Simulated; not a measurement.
# HfS2: convergence and level of theory in optics

Settings are changed, step by step, from a base run on HfS2.

Calculated with an electronic-structure code; DFT, PBE, plane-wave PAW, default files, scalar-relativistic, independent-particle optical response without local fields.

### 1. The structure

Symmetry: P-3m1, No. 164, trigonal system. Conventional cell: a = 3.640 Å, b = 3.640 Å, c = 6.056 Å, α = 90.00°, β = 90.00°, γ = 120.00°. Hf has 6 S at 2.54 Å nearest. Nearest to S lie 3 Hf at 2.54 Å. Farther neighbours and most contacts between anions are not listed.

### 2. Spectrum

The spectrum is a sum over vertical transitions between filled and empty bands at the fixed density, so many empty bands are needed.

File input.yaml:

```yaml
crystal:
  lattice:
    - [3.63966418, 0.0, 0.0]
    - [-1.81983209, 3.1520416411, 0.0]
    - [0.0, 0.0, 6.05556247]
  atoms:
    - { symbol: Hf, position: [0.0, 0.0, 0.0] }
    - { symbol: S, position: [0.3333333333, 0.6666666667, 0.23604795] }
    - { symbol: S, position: [0.6666666667, 0.3333333333, 0.76395205] }
kpoints:
  mp_grid: { grid: [7, 7, 4] }
scf:
  occupations: { method: fixed }
hamiltonian:
  xc: pbe
  pseudopotentials: { kind: paw }
output:
  optics:
    e_range: [0, 22]
    de: 0.05
    sigma: 0.1
    nscf_kmesh: { grid: [12, 12, 5] }
    bands: { spectra_wanted_up_to: 22 }
```

Command:

```sh
$ dft run input.yaml --threads 4 --pin off --max-ram 8192MiB --backend cpu --events-out ev --progress --plain --runs-dir out
```

Numbers of over 12 decimals in the logs are rounded to 6 here.

The program printed:

```text
[...]
Crystal: 3 atoms, lattice volume = 69.472 Å³
Basis set: ecut = 420 eV, 1317 PW (Γ)
Bands: 23, of which v1, the nominal top of the filled ones, is band 19 counted from 1 (18 counted from 0)
[...]
Space group: P-3m1 (ITA 164), of the structure as read, at distance tolerance 4.1e-5 Å
k-points: 28 of 196
[...]
preconditioner: auto → Resta (q_TF=auto, 2.467 Å⁻¹)  ε∞=5.3  [insulator: Δε(μ)=1.227 eV  Ē_g=11.728 eV  n_scr=22 (ndim 8)  ℏωp=24.4 eV  f_vac=0.109  ε∞_Penn≈5.3]
[...]
SCF 1 converged in 10 iterations: F = -17530.184655 eV  dr2 = 1.79e-12
[...]
SCF converged after 10 iterations
Free energy (F): -17530.184655 eV
[...]
Fermi energy:    8.409128 eV
[...]
(head of the table of spectra)
# eps_inf(xx yy zz) = 10.403574 10.403574 7.108447
# eps_inf_bands = all
# eps_inf_summed_bands(xx yy zz) = 10.375198 10.375198 7.080286
# eps_inf_completed(xx yy zz) = 10.403574 10.403574 7.108447
# k_sum = mesh_cells
# eps2_relative_error = 0.0005
# eps_inf_relative_error = 0.0037
# f_sum_n_eff(xx yy zz) = 22.173564 22.173564 22.182110 of n_electrons = 38.000000
# f_sum_n_eff_momentum_only(xx yy zz) = 23.945960 23.945960 23.964611
# n_bands = 58
# n_bands_set_by = photon_energy
# valid_up_to_ev = 31.676706
# loss_band_truncation_warned_of = loss_summed_bands_xx loss_summed_bands_yy loss_summed_bands_zz
# evaluated_top_ev = 96.500000
# all_electron_strengths = true
# band_completion = completed
# lanczos_steps = 8
# wanted_up_to_ev = 22.000000
# change_inside_cells = 0.0004 (estimated)
```

The job ended after 25 s (4 threads of AMD EPYC 9R45, shared host; peak memory 1.3 GiB).

Numbers from this step:

| Item | Value |
| --- | --- |
| electronic dielectric constant ε∞, mean over x, y and z (by symmetry where fewer were run) | 9.305 |
| absorption onset, first axis (α over 10⁴ cm⁻¹, or the direct gap if that lies higher) | 1.919 eV |
| main peak of Im epsilon, first axis | 2.619 eV |
| photocurrent from vertical transitions in a film 500 nm thick on a perfect mirror (two passes), AM1.5G, no front reflection, all carriers collected | 16.27 mA/cm² |
| least direct gap on the mesh | 1.919 eV |
| bands summed | 58 |
| spectra valid up to | 31.68 eV |
| program's estimate of the k-sum error in Im epsilon | 0.05 % |
| electrons in the f-sum | 22.17 |

The Im ε has structure finer than the step of the table below, so its rows give means over 0.5 eV, whole bins alone (the curve runs from 0 to 22 eV). Peaks (eV: height): E ∥ x or y 2.60: 29.0, 6.25: 10.7; E ∥ z 2.20: 5.67, 6.00: 8.53, 8.65: 8.87, 13.55: 3.37.

Table of Im ε by photon energy; means over each step:

```tsv
photon energy (eV)	E ∥ x or y	E ∥ z
1.0	0	0
1.5	3.6e-4	0.00101
2.0	3.28	2.95
2.5	21.8	4.56
3.0	12.4	4.05
3.5	4.59	3.46
4.0	2.99	3.60
4.5	4.31	2.96
5.0	5.26	3.99
5.5	9.46	5.96
6.0	9.41	8.20
6.5	9.30	6.94
7.0	7.68	6.95
7.5	5.36	6.82
8.0	4.60	6.87
8.5	4.42	8.08
9.0	3.83	7.31
9.5	3.72	4.81
10.0	3.79	2.78
10.5	2.72	2.33
11.0	1.88	2.09
11.5	1.70	1.91
12.0	1.96	1.79
12.5	2.04	2.10
13.0	2.00	2.33
13.5	2.01	2.92
14.0	1.79	2.23
14.5	1.50	1.37
15.0	1.35	1.18
15.5	1.06	1.04
16.0	1.10	1.04
16.5	0.586	0.611
17.0	0.507	0.636
17.5	0.460	0.558
18.0	0.310	0.401
18.5	0.257	0.350
19.0	0.236	0.263
19.5	0.224	0.204
20.0	0.177	0.169
20.5	0.153	0.187
21.0	0.145	0.162
21.5	0.140	0.149
```

### 3. Sum at the mesh points, 10×10×5

Without k·p interpolation the sum runs over the mesh points alone, as most programs do it; it is cheaper and noisier.

Changes to input.yaml since step 2:

```diff
@@ -21,3 +21,4 @@
     sigma: 0.1
-    nscf_kmesh: { grid: [12, 12, 5] }
+    nscf_kmesh: { grid: [10, 10, 5] }
+    kdotp_interpolation: "off"
     bands: { spectra_wanted_up_to: 22 }
```

The program printed:

```text
[...]
Crystal: 3 atoms, lattice volume = 69.472 Å³
Basis set: ecut = 420 eV, 1317 PW (Γ)
Bands: 23, of which v1, the nominal top of the filled ones, is band 19 counted from 1 (18 counted from 0)
[...]
k-points: 28 of 196
[...]
SCF 1 converged in 10 iterations: F = -17530.184655 eV  dr2 = 1.79e-12
[...]
SCF converged after 10 iterations
Free energy (F): -17530.184655 eV
[...]
Fermi energy:    8.409128 eV
[...]
(head of the table of spectra)
# eps_inf(xx yy zz) = 10.605851 10.605851 7.110248
# eps_inf_bands = all
# eps_inf_summed_bands(xx yy zz) = 10.577483 10.577483 7.082083
# eps_inf_completed(xx yy zz) = 10.605851 10.605851 7.110248
# k_sum = mesh_points (output.optics.kdotp_interpolation: off)
# eps_inf_relative_error = 0.0193
# f_sum_n_eff(xx yy zz) = 22.193802 22.193802 22.176960 of n_electrons = 38.000000
# f_sum_n_eff_momentum_only(xx yy zz) = 23.977915 23.977915 23.965617
# n_bands = 58
# n_bands_set_by = photon_energy
# valid_up_to_ev = 31.743949
# loss_band_truncation_warned_of = loss_summed_bands_xx loss_summed_bands_yy
# evaluated_top_ev = 96.050000
# all_electron_strengths = true
# band_completion = completed
# lanczos_steps = 8
# wanted_up_to_ev = 22.000000
```

Run time: 4.9 s. Hardware: 4 threads; peak memory 0.61 GiB; 18 s of CPU time.

This step gave:

```
electronic dielectric constant ε∞, mean over x, y and z (by symmetry where fewer were run) : 9.441
least direct gap on the mesh                                                               : 1.952 eV
spectra valid up to                                                                        : 31.74 eV
electrons in the f-sum                                                                     : 22.19
```

The sum runs over mesh points 0.21 Å⁻¹ apart with no interpolation, so peaks are partly noise of the mesh and static values carry its error.

The Im ε, E ∥ x or y has structure finer than the step of the table below, so its rows give means over 0.5 eV, whole bins alone (the curve runs from 0 to 22 eV). Peaks (eV: height): base run 2.60: 29.0, 6.25: 10.7; sum at the mesh points, 10×10×5 2.45: 29.5, 3.20: 13.1, 6.30: 11.8.

The runs together, line E ∥ x or y. Table of Im ε, E ∥ x or y by photon energy; means over each step:

```tsv
photon energy (eV)	base run	sum at the mesh points, 10×10×5
1.5	3.6e-4	5.0e-4
2.0	3.28	4.13
2.5	21.8	24.7
3.0	12.4	7.57
3.5	4.59	7.37
4.0	2.99	2.30
4.5	4.31	4.23
5.0	5.26	5.45
5.5	9.46	9.58
6.0	9.41	8.96
6.5	9.30	9.84
7.0	7.68	7.63
7.5	5.36	5.05
8.0	4.60	4.67
8.5	4.42	4.52
9.0	3.83	3.76
9.5	3.72	3.77
10.0	3.79	3.60
10.5	2.72	2.99
11.0	1.88	1.79
11.5	1.70	1.66
12.0	1.96	1.98
12.5	2.04	2.04
13.0	2.00	1.99
13.5	2.01	2.06
14.0	1.79	1.73
14.5	1.50	1.55
15.0	1.35	1.34
15.5	1.06	1.06
16.0	1.10	1.11
16.5	0.586	0.549
17.0	0.507	0.553
17.5	0.460	0.420
18.0	0.310	0.335
18.5	0.257	0.247
19.0	0.236	0.238
19.5	0.224	0.220
20.0	0.177	0.173
20.5	0.153	0.152
21.0	0.145	0.149
21.5	0.140	0.139
```

ε∞ goes from 9.31 to 9.44 and the least direct gap goes from 1.92 to 1.95 eV, in 19 % of the base run's time.

### 4. Norm-conserving files

Norm-conserving potentials need a higher cutoff and treat the core region otherwise than PAW, so they check the potentials.

This step: DFT, PBE, plane waves, norm-conserving files, scalar-relativistic, independent-particle optical response without local fields.

Changes to input.yaml since step 3:

```diff
@@ -15,3 +15,3 @@
   xc: pbe
-  pseudopotentials: { kind: paw }
+  pseudopotentials: { kind: nc }
 output:
@@ -21,4 +21,3 @@
     sigma: 0.1
-    nscf_kmesh: { grid: [10, 10, 5] }
-    kdotp_interpolation: "off"
+    nscf_kmesh: { grid: [12, 12, 5] }
     bands: { spectra_wanted_up_to: 22 }
```

The program printed:

```text
[...]
Crystal: 3 atoms, lattice volume = 69.472 Å³
Basis set: ecut = 789.130201 eV, 3489 PW (Γ)
Bands: 16, of which v1, the nominal top of the filled ones, is band 12 counted from 1 (11 counted from 0)
[...]
k-points: 28 of 196
[...]
SCF 1 converged in 9 iterations: F = -2138.648186 eV  dr2 = 1.72e-8
[...]
SCF converged after 9 iterations
Free energy (F): -2138.648186 eV
[...]
Fermi energy:    6.705479 eV
[...]
(head of the table of spectra)
# eps_inf(xx yy zz) = 10.212225 10.212225 7.008316
# eps_inf_bands = all
# eps_inf_summed_bands(xx yy zz) = 10.202787 10.202787 6.999034
# eps_inf_completed(xx yy zz) = 10.212225 10.212225 7.008316
# k_sum = mesh_cells
# eps2_relative_error = 0.0006
# eps_inf_relative_error = 0.0037
# f_sum_n_eff(xx yy zz) = 21.622897 21.622897 21.629967 of n_electrons = 24.000000
# f_sum_n_eff_momentum_only(xx yy zz) = 23.455650 23.455650 23.474483
# n_bands = 52
# n_bands_set_by = photon_energy
# valid_up_to_ev = 32.199723
# loss_band_truncation_warned_of = loss_summed_bands_xx loss_summed_bands_yy
# evaluated_top_ev = 96.800000
# band_completion = completed
# lanczos_steps = 9
# wanted_up_to_ev = 22.000000
# change_inside_cells = 0.0003 (estimated)
```

Run time: 17 s. Hardware: 4 threads; peak memory 1.4 GiB; 65 s of CPU time.

This step gave:

```
electronic dielectric constant ε∞, mean over x, y and z (by symmetry where fewer were run)                                                          : 9.144
absorption onset, first axis (α over 10⁴ cm⁻¹, or the direct gap if that lies higher)                                                               : 1.942 eV
main peak of Im epsilon, first axis                                                                                                                 : 2.639 eV
centre of weight of the strongest loss peak in the window                                                                                           : 19.26 eV
photocurrent from vertical transitions in a film 500 nm thick on a perfect mirror (two passes), AM1.5G, no front reflection, all carriers collected : 15.68 mA/cm²
least direct gap on the mesh                                                                                                                        : 1.942 eV
bands summed                                                                                                                                        : 52
spectra valid up to                                                                                                                                 : 32.20 eV
program's estimate of the k-sum error in Im epsilon                                                                                                 : 0.06 %
electrons in the f-sum                                                                                                                              : 21.62
```

The Im ε, E ∥ x or y has structure finer than the step of the table below, so its rows give means over 0.5 eV, whole bins alone (the curve runs from 0 to 22 eV). Peaks (eV: height): base run 2.60: 29.0, 6.25: 10.7; norm-conserving files 2.65: 28.9, 6.25: 10.6.

The runs together, line E ∥ x or y. The Im ε, E ∥ x or y by photon energy; means over each step:

```tsv
photon energy (eV)	base run	norm-conserving files
1.5	3.6e-4	1.3e-4
2.0	3.28	2.68
2.5	21.8	21.0
3.0	12.4	12.9
3.5	4.59	4.69
4.0	2.99	2.98
4.5	4.31	4.24
5.0	5.26	5.07
5.5	9.46	9.44
6.0	9.41	9.39
6.5	9.30	9.33
7.0	7.68	7.70
7.5	5.36	5.39
8.0	4.60	4.60
8.5	4.42	4.42
9.0	3.83	3.85
9.5	3.72	3.74
10.0	3.79	3.82
10.5	2.72	2.74
11.0	1.88	1.91
11.5	1.70	1.72
12.0	1.96	1.99
12.5	2.04	2.07
13.0	2.00	2.03
13.5	2.01	1.98
14.0	1.79	1.70
14.5	1.50	1.43
15.0	1.35	1.29
15.5	1.06	0.992
16.0	1.10	0.801
16.5	0.586	0.572
17.0	0.507	0.454
17.5	0.460	0.326
18.0	0.310	0.246
18.5	0.257	0.201
19.0	0.236	0.211
19.5	0.224	0.186
20.0	0.177	0.165
20.5	0.153	0.149
21.0	0.145	0.131
21.5	0.140	0.125
```

ε∞ goes from 9.31 to 9.14, the least direct gap goes from 1.92 to 1.94 eV, the onset goes from 1.92 to 1.94 eV and the main peak goes from 2.62 to 2.64 eV, in 66 % of the base run's time.

### 5. All-electron LAPW

The same functional with all electrons and no frozen core.

This step: DFT, PBE, all-electron LAPW, scalar-relativistic, independent-particle optical response without local fields.

Changes to input.yaml since step 4:

```diff
@@ -15,3 +15,3 @@
   xc: pbe
-  pseudopotentials: { kind: nc }
+  pseudopotentials: { kind: all_electron, lapw: {} }
 output:
```

The program printed:

```text
[...]
Crystal: 3 atoms, lattice volume = 69.472 Å³
Basis set: ecut = 299.335322 eV, 785 PW (Γ), exchange–correlation at level 2
Bands: 42, of which v1, the nominal top of the filled ones, is band 35 counted from 1 (34 counted from 0)
[...]
k-points: 28 of 196
[...]
SCF 1 converged in 15 iterations: F = -431980.290271 eV  dr2 = 3.43e-13
[...]
SCF converged after 15 iterations
Free energy (F): -431980.290271 eV
[...]
Fermi energy:    8.999273 eV
[...]
(head of the table of spectra)
# eps_inf(xx yy zz) = 10.447087 10.447087 7.080726
# eps_inf_bands = summed_not_served
# eps_inf_summed_bands(xx yy zz) = 10.447087 10.447087 7.080726
# eps_inf_relative_error = 0.0053
# f_sum_n_eff(xx yy zz) = 24.980498 24.980498 24.980883 of n_electrons = 70.000000
# n_bands = 81
# n_bands_set_by = photon_energy
# valid_up_to_ev = 36.187775
# evaluated_top_ev = 412.000000
```

Elapsed: 11 s, on 4 threads; peak memory 0.82 GiB; 40 s of CPU time.

Read-outs, printed or worked out from the files:

| Quantity | Value |
| --- | --- |
| electronic dielectric constant ε∞, mean over x, y and z (by symmetry where fewer were run) | 9.325 |
| least direct gap on the mesh | 1.919 eV |
| bands summed | 81 |
| spectra valid up to | 36.19 eV |
| electrons in the f-sum | 24.98 |

The sum runs over mesh points 0.21 Å⁻¹ apart with no interpolation, so peaks are partly noise of the mesh and static values carry its error.

The Im ε, E ∥ x or y has structure finer than the step of the table below, so its rows give means over 0.5 eV, whole bins alone (the curve runs from 0 to 22 eV). Peaks (eV: height): base run 2.60: 29.0, 6.25: 10.7; all-electron LAPW 2.55: 29.4, 3.15: 15.4, 5.60: 11.0.

The runs together, line E ∥ x or y. The Im ε, E ∥ x or y by photon energy; means over each step:

```tsv
photon energy (eV)	base run	all-electron LAPW
1.5	3.6e-4	0.00108
2.0	3.28	3.79
2.5	21.8	21.4
3.0	12.4	13.3
3.5	4.59	3.81
4.0	2.99	3.14
4.5	4.31	4.23
5.0	5.26	5.17
5.5	9.46	9.65
6.0	9.41	9.21
6.5	9.30	9.24
7.0	7.68	7.96
7.5	5.36	5.27
8.0	4.60	4.49
8.5	4.42	4.49
9.0	3.83	3.68
9.5	3.72	3.78
10.0	3.79	3.87
10.5	2.72	2.67
11.0	1.88	1.86
11.5	1.70	1.68
12.0	1.96	1.96
12.5	2.04	2.02
13.0	2.00	2.06
13.5	2.01	1.95
14.0	1.79	1.83
14.5	1.50	1.56
15.0	1.35	1.28
15.5	1.06	1.06
16.0	1.10	1.14
16.5	0.586	0.559
17.0	0.507	0.507
17.5	0.460	0.457
18.0	0.310	0.321
18.5	0.257	0.255
19.0	0.236	0.233
19.5	0.224	0.229
20.0	0.177	0.173
20.5	0.153	0.151
21.0	0.145	0.145
21.5	0.140	0.141
```

ε∞ goes from 9.31 to 9.32 and the least direct gap stays at 1.92 eV, in 43 % of the base run's time. This run lacks the estimate for the higher bands; the summed bands alone gave 9.28 in the other. Part of this change is the error of a sum at mesh points without interpolation, not the method.

### 6. The ladder

Times are for 4 threads of AMD EPYC 9R45, shared host. The series side by side:

```tsv
no.	run	electronic dielectric constant ε∞, mean over x, y and z (by symmetry where fewer were run)	least direct gap on the mesh (eV)	time	memory (GiB)
1	spectrum	9.305	1.919	25 s	1.3
2	sum at the mesh points, 10×10×5 (k not converged)	9.441	1.952	4.9 s	0.61
3	norm-conserving files	9.144	1.942	17 s	1.4
4	all-electron LAPW (k not converged)	9.325	1.919	11 s	0.82
```

### 7. Results

```json
{
  "electronic dielectric constant ε∞, mean over x, y and z (by symmetry where fewer were run) (independent particles)": "9.31",
  "absorption onset, first axis (α over 10⁴ cm⁻¹, or the direct gap if that lies higher)": "1.92 eV",
  "main peak of Im epsilon, first axis": "2.62 eV",
  "photocurrent from vertical transitions in a film 500 nm thick on a perfect mirror (two passes), AM1.5G, no front reflection, all carriers collected": "16.3 mA/cm²"
}
```

**Reading.** ε∞ moves most in “norm-conserving files” (-2 %) and “sum at the mesh points, 10×10×5” (+1 %). It changes by under 1 % in “all-electron LAPW”. Absorption passes 10⁴ cm⁻¹ from the direct gap on, 1.92 eV, inside the visible range. Across the runs of step 6 the electronic dielectric constant ε∞, mean over x, y and z (by symmetry where fewer were run) runs from 9.14 (norm-conserving files) to 9.44 (sum at the mesh points, 10×10×5 (k not converged)), while the wall time spans a factor of 5.1. Excitons and phonon-assisted transitions are missing, and so are local fields; PBE gaps are as a rule too small, which pulls the onset down and ε∞ up. In the base run ε includes the program's bounded estimate of what the bands above those summed add. Spin-orbit coupling is left out although heavy atoms are present.

[Logs are printed without paths, hosts, clocks, repeated set-up lines and the standing remarks that a program may print on its own settings, such as how far it seeks lower states.]

[Hosts, paths, dates, database ids (printed as entryN), source tags and the programs' standing remarks are cut or masked in the printed files.]
